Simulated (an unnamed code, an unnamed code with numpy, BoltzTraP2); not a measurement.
# WS2 (Tungstenite): |S| of holes against n = N_ionised, fitted and tested on a withheld row

System: WS2 (Tungstenite), 1 W and 2 S in the cell, space group R3m. Cell as run: a = 6.234, b = 6.234, c = 6.234 Å, angles 29.1, 29.1, 29.1°, 3 atoms. From the study “What limits the mobility in WS2 (Tungstenite)”.

Method: DFT PBEsol+D4, scalar-relativistic, plane waves, PAW (unnamed code). Settings shared by all rows: cutoff 420 eV. The relaxation-time mobilities include in-scattering, computed again from the inputs after a first pass without it. Two models stand side by side: the polaron model dresses the carrier and counts polar modes alone, while the relaxation-time model keeps the bare mass and adds acoustic and impurity scattering, so their mobilities need not agree. Hellwarth's formula also reads low where kT is well under the phonon energy, by about 3kT/2ħω. These are closed-form models on parabolic, isotropic bands, good for trends.

Parabolic valleys; elastic rates added, polar scattering with in-scattering (Rode's ladder).

Results; the value marked ? is withheld:

| n = N_ionised (cm⁻³) | \|S\| of holes (μV/K) |
| --- | --- |
| 1.000e15 | 984 |
| 1.000e16 | 797 |
| 1.000e17 | 626 |
| 1.000e18 | 466 |
| 1.000e19 | ? |
| 1.000e20 | 111 |

**Question.** Choose a law, fit it, and give the withheld |S| of holes (n = N_ionised = 1.000e19 cm⁻³).

**Law.** For a non-degenerate semiconductor the Seebeck coefficient moves by (k/e) ln 10 = 198 μV/K for each decade of carriers, a straight line in log10 n. Only rows with |S| over 200 μV/K (a picked bound, near the onset of degeneracy) and past any maximum of |S| are used. In symbols, S = c0 + c1 log10 n, with |S| of holes in μV/K.

**Fit.** Least squares on 4 rows: the means are 16.5 for log10 n and 718.25 for the value; the sums about the means are Sxx = 5 and Sxy = -862.5. So c1 = Sxy/Sxx = -172.5 and c0 = 718.25 − c1 × 16.5 = 3564.5.

| n = N_ionised (cm⁻³) | log10 n | computed | fit | computed − fit |
| --- | --- | --- | --- | --- |
| 1.000e15 | 15 | 984 | 977.0 | 7.0 |
| 1.000e16 | 16 | 797 | 804.5 | -7.5 |
| 1.000e17 | 17 | 626 | 632.0 | -6.0 |
| 1.000e18 | 18 | 466 | 459.5 | 6.5 |

The slope is -172 μV/K a decade, 87 % of the non-degenerate 198.

**Prediction.** At n = N_ionised = 1.000e19 cm⁻³, log10 n = 19, so the law predicts 287.0 μV/K. The computed value is 286 μV/K, 1.0 below the prediction (0.3 % of it). The row lies beyond the fitted rows, so this is an extrapolation. The miss is smaller than the rms residual of the fit, 6.8.

Measured cost of this study's runs, whether or not they are used above (PBEsol+D4, WS2, 3 atoms), all on 2 threads of AMD EPYC 9R45 (Zen 5), shared host:

| program | run | k-mesh | cutoff | dense mesh | runs | wall time |
| --- | --- | --- | --- | --- | --- | --- |
| unnamed code | SCF | 6×6×6 | 420 eV | – | 1 | 0.6 s |
| unnamed code | cell relaxation | 12×12×12 | 420 eV | – | 2 | 7.4 to 20 s each |
| unnamed code | SCF, dense-mesh levels and bands, from a saved state | 12×12×12 | 420 eV | 18×18×18 | 1 | 8.3 s |
| unnamed code | SCF and states at listed k-points, from a saved state | 12×12×12 | 420 eV | – | 3 | 2.8 to 4.2 s each |
| BoltzTraP2 | BoltzTraP2 interpolation and integration | – | – | 18×18×18 | 1 | 5.1 s |
| unnamed code | relaxation of atoms and states at listed k-points | 9×9×9 | 420 eV | – | 6 | 5 to 8.8 s each |
| unnamed code | DFPT phonons | 12×12×12 | 420 eV | – | 1 | 2.4 min |

[Hosts, paths, dates, database ids (printed as entryN), source tags and the programs' standing remarks are cut or masked in the printed files.]
